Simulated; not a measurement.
# V_Ti (−1) in a 96-atom cell of TiO2 (Pbcn), part 3 of 3

Aim: the structure, spin and electronic states of V_Ti in TiO2 (Pbcn) with charge −1. The model is a cell of 96 host atoms with 1 Ti taken out.

Plane-wave PAW DFT, r2SCAN; relaxation and single points of a defect supercell at fixed charge in a uniform background.

So far. Step 2 (Geometry, r2SCAN): After 80 cycles the residual stands at 4.8, against 0.77 at cycle 41 and a least value of 1.6e-4. The cap of 80 cycles in the input ended the loop.

**4. Levels and charges at this geometry**

Level of this step: plane-wave PAW DFT, r2SCAN; single point of a charged defect supercell on the structure relaxed with r2SCAN; PAW set soft_1.

The relaxed structure is kept and the sampling changed to a 2×2×2 shifted mesh. This run also reports how far each state near the gap is spread, and the spin density at the nuclei.

The sampling is now a 2×2×2 shifted mesh.

qm1_M1.point/input.yaml

```yaml
crystal:
  checkpoint: "../qm1_M1.relax_smeared.run"
  host: checkpoint
total_charge: -1
basis:
  ecutwfc: 500
  xc_grid: 2
hamiltonian:
  xc: r2scan
  pseudopotentials: { kind: paw, paw: { folder: soft_1 } }
kpoints:
  mp_grid: { grid: [2, 2, 2], shift: [0.5, 0.5, 0.5] }
magnetization:
  spin_polarized: true
  initial_magnetization: 1
  spin_locking: { lock_magnetization: hard }
scf:
  occupations: { method: fermi_dirac, width: 0.01 }
  max_iter: 80
output:
  forces: true
  eigenvalues: true
  charged_corrections:
    epsilon: [8.12, 6.56, 7.66]
    static_epsilon: [96.87, 32.6, 88.34]
    defect_position: [0.5, 0.412091, 0.625]
  eigenstates: { localisation: true }
  populations: true
  efg: {}
checkpoint:
  read: "../qm1_M1.relax_smeared.run"
  write: "../qm1_M1.point.run"
  compress: false
  write_wavefunctions: false
  write_every: 100000
```

The run is started by

```
> dft run input.yaml --threads 32 --pin off --max-ram 56524MiB --backend cuda --events-out ev --progress --plain --runs-dir out --max-vram 78GiB
```

Numbers of over 12 decimals in the logs are rounded to 6 here.

What it wrote:

```text
[...]
crystal.checkpoint: the structure is that of <dir>, a `relax` run, at its step 13: its result, under r2scan at a charge of -1 e; 95 atoms read, 0 with a starting moment; crystal.structure_sha256 for this input is
[...]
Crystal: 95 atoms, lattice volume = 981.528 Å³
Basis set: ecut = 500 eV, 24899 PW (Γ), exchange–correlation on 144×162×144 points (8 copies of the dense FFT grid, shifted against one another)
Bands: 474, of which v1, the nominal top of the filled ones, is band 379 counted from 1 (378 counted from 0)
Symmetry: 1 space group operations
[...]
k-points: 4 of 8 (time reversal used)
[...]
Stability of the state it starts from, as read at its close in the collinear treatment: not read, because the mixer in use, unlike msr1, does not test its closes by its own steps (another_mixer); its run was given moments
Starting moments: Σ|m| = 1 μB on 95 of 95 sites; this step starts from the density that it was given
[...]
iter 1 solved again at ethr=1.52e-7 eV; its pass at ethr=3.10e-3 eV (dr2=1.15e-3 eV) is discarded
SCF iter   1: F=—  HF=-114152.736858 eV  |F-HF|=—  |Δ(HF+E_count)|=         —  Δρ=8.25e-5 (↑7.23e-5 ↓8.25e-5)  dr2=1.50e-4  dr2_τ=2.00e-6  dr2_m=9.60e-6  M=1.000 μB ∫|m|=3.526 μB  β_m=1.20  ethr=1.52e-7  ⟨swp⟩=4.0  Hψ=25016  notcnv=0
[...]
SCF 1 converged in 8 iterations: F = -114152.743681 eV  dr2 = 7.61e-8
[...]
SCF converged after 8 iterations
[...]
--- Löwdin populations: 95 sites ---
  site symbol       q [e]    m [muB]
     0     Ti     10.5245    -0.0396
     1     Ti     10.5247    -0.0014
  [... 14 atoms left out ...]
    16      O      6.4035     0.8869
  [... 1 atom left out ...]
    18      O      6.4201    -0.8181
  [... 1 atom left out ...]
    20      O      6.6958    -0.0139
  [... 25 atoms left out ...]
    46      O      6.5857     0.0044
  [... 6 atoms left out ...]
    53      O      6.4140     0.8526
  [... 5 atoms left out ...]
    59      O      6.7029     0.0439
  [... 6 atoms left out ...]
    66      O      6.5493     0.0015
  [... 7 atoms left out ...]
    74     Ti     10.5168    -0.0407
  [... 11 atoms left out ...]
    86     Ti     10.5169     0.0416
  [... 5 atoms left out ...]
    92      O      6.5801     0.0024
  [... 2 atoms left out ...]
  spilling = 0.003224 (of n_electrons = 757.000000)
```

Run time: 12 s. Hardware: 1 × NVIDIA GB200 with 32 threads of Arm Neoverse V2, shared host; peak memory 3.5 GiB; 3.1 min of CPU time.

Under r2SCAN at a 2×2×2 shifted mesh the largest force component on this structure is 0.04 eV/Å.

From eigenstates.tsv, first k-point; energies on the run's zero. The participation number counts the atoms that a state is spread over, of 95; bands count from 0.

```
spin  band  energy (eV)  occupation  participation  largest share on  share
down   372        7.989        1.00           43.9               O53   0.05
down   373        8.010        1.00           41.1               O89   0.06
down   374        8.029        1.00           45.4               O83   0.05
down   375        8.062        1.00           32.4               O67   0.09
down   376        8.093        1.00           42.4               O70   0.06
down   377        8.168        1.00           19.1               O81   0.14
down   378        9.194        0.00            2.6               O54   0.61
down   379        9.489        0.00            2.4               O17   0.63
down   380       11.395        0.00           31.8              Ti73   0.07
down   381       11.423        0.00           34.0              Ti72   0.06
down   382       11.428        0.00           31.9              Ti38   0.07
  up   373        7.970        1.00           40.8               O93   0.07
  up   374        8.001        1.00           37.8               O70   0.07
  up   375        8.019        1.00           40.1               O44   0.05
  up   376        8.046        1.00           30.1               O67   0.10
  up   377        8.087        1.00           41.8               O19   0.07
  up   378        8.156        1.00           17.3               O35   0.16
  up   379        9.189        0.00            2.7               O19   0.60
  up   380       11.394        0.00           32.8              Ti63   0.06
  up   381       11.419        0.00           34.4              Ti49   0.07
  up   382       11.428        0.00           26.9              Ti38   0.08
  up   383       11.442        0.00           30.3              Ti13   0.08
```

Under r2SCAN at the first k-point of a 2×2×2 shifted mesh, the highest filled state is spin down, spread over 19 of 95 atoms, and the lowest empty one, 1.02 eV above it, is spin up, spread over 3 of 95 atoms.

Löwdin populations of the atoms near the centre, and their excess over far atoms of the same element, which can also hold differences between inequivalent host sites (the log counts sites from 0):

```
atom  distance from the centre (Å)  electrons  excess
 O17                          1.95      6.404  -0.314
 O67                          2.01      6.549  -0.168
 O19                          2.10      6.420  -0.297
 O54                          2.12      6.414  -0.303
 O47                          2.23      6.586  -0.132
 O93                          2.25      6.580  -0.137
Ti75                          3.03     10.517  -0.004
Ti87                          3.03     10.517  -0.004
```

The largest moments in the atoms' spheres: O17 0.75, O54 0.71, O19 -0.68, O65 -0.12, O7 0.06, O60 0.04 μB.

From the caveats of place-levels on the r2SCAN run of this state at a 2×2×2 shifted mesh, each cut to its opening words:

- charge −1 (1 μB): it parts from the run at its places by a charge that spreads by about 3 Å along one vector (1.9 Å or more is wide), by its potential at epsilon [8.12, 6.56, [...]
- charge −1 (1 μB): the far atoms show a dipole or second moment of the defect's charge, for which the correction takes or leaves out 0.063 eV: further moments aren't read, and [...]
- charge −1 (1 μB): its displacements don't fall off away from the defect: farther atoms stand 0.042 Å off the host's places
- charge −1 (1 μB): flagged: stability check not made

**5. What came out**

```
charge                                                                 : −1
total moment                                                           : 1.00 μB, locked in the input
energy over the lowest state of this charge, uncorrected               : 0.14 eV
energy gained in the first finished relaxation of this state as set up : 3.72 eV, from the randomly displaced start
largest displacement from the ideal sites                              : 0.18 Å
atoms nearest to the centre                                            : O 1.95, O 2.01, O 2.10, O 2.12, O 2.23, O 2.25 Å
highest filled state at the first k-point                              : spin down, spread over 19 of 95 atoms
lowest empty state at the first k-point                                : 1.02 eV above it, spin up, spread over 3 of 95 atoms
largest moment in an atom's sphere                                     : 0.75 μB on O17; 2 others come within a tenth of that
```

In words: With three holes on this vacancy, spin 3/2 (3 μB) is the likely ground state, so this state at a lower moment may be an excited one. place-levels (r2SCAN) holds charge −1 at 3 μB (lowest) and 1 μB (0.10 eV over the lowest), and puts (0/−1) at 0.27 eV (no change of the lowest state) and (−1/−2) at 0.24 eV (no change of the lowest state) above the valence top, with a gap of 3.05 eV. At charge −1 the cell relaxes by 3.72 eV from its start (a figure that depends in part on that start) in its first finished relaxation; after the last one (r2SCAN) atoms stand up to 0.18 Å from the ideal sites; at the first k-point the highest filled state is spread over 19 of 95 atoms and the lowest empty one lies 1.02 eV above it. Another run of this charge, with another spin or start, lies 0.14 eV lower under r2SCAN at a 2×2×2 shifted mesh, a margin that sampling or further relaxation can turn. The energy fell by 3.720 eV from the randomly displaced start; against the sites as typed, O19 ends farthest off, by 0.18 Å, once the mean shift is taken out. Fixed occupations did not converge here, and a width of 0.01 eV did. Limits: r2SCAN makes the gap too small and tends to spread out bound carriers.

[Logs are printed without paths, hosts, clocks, repeated set-up lines and the standing remarks that a program may print on its own settings, such as how far it seeks lower states.]

[Hosts, paths, dates, database ids (printed as entryN), source tags and the programs' standing remarks are cut or masked in the printed files.]

[A defect's name tells the site on which it was built; relaxed atoms can leave that site.]

[For some hosts the program warned that the k-mesh of the response run may be too coarse for force constants and the static dielectric constant; such warnings are not shown here.]
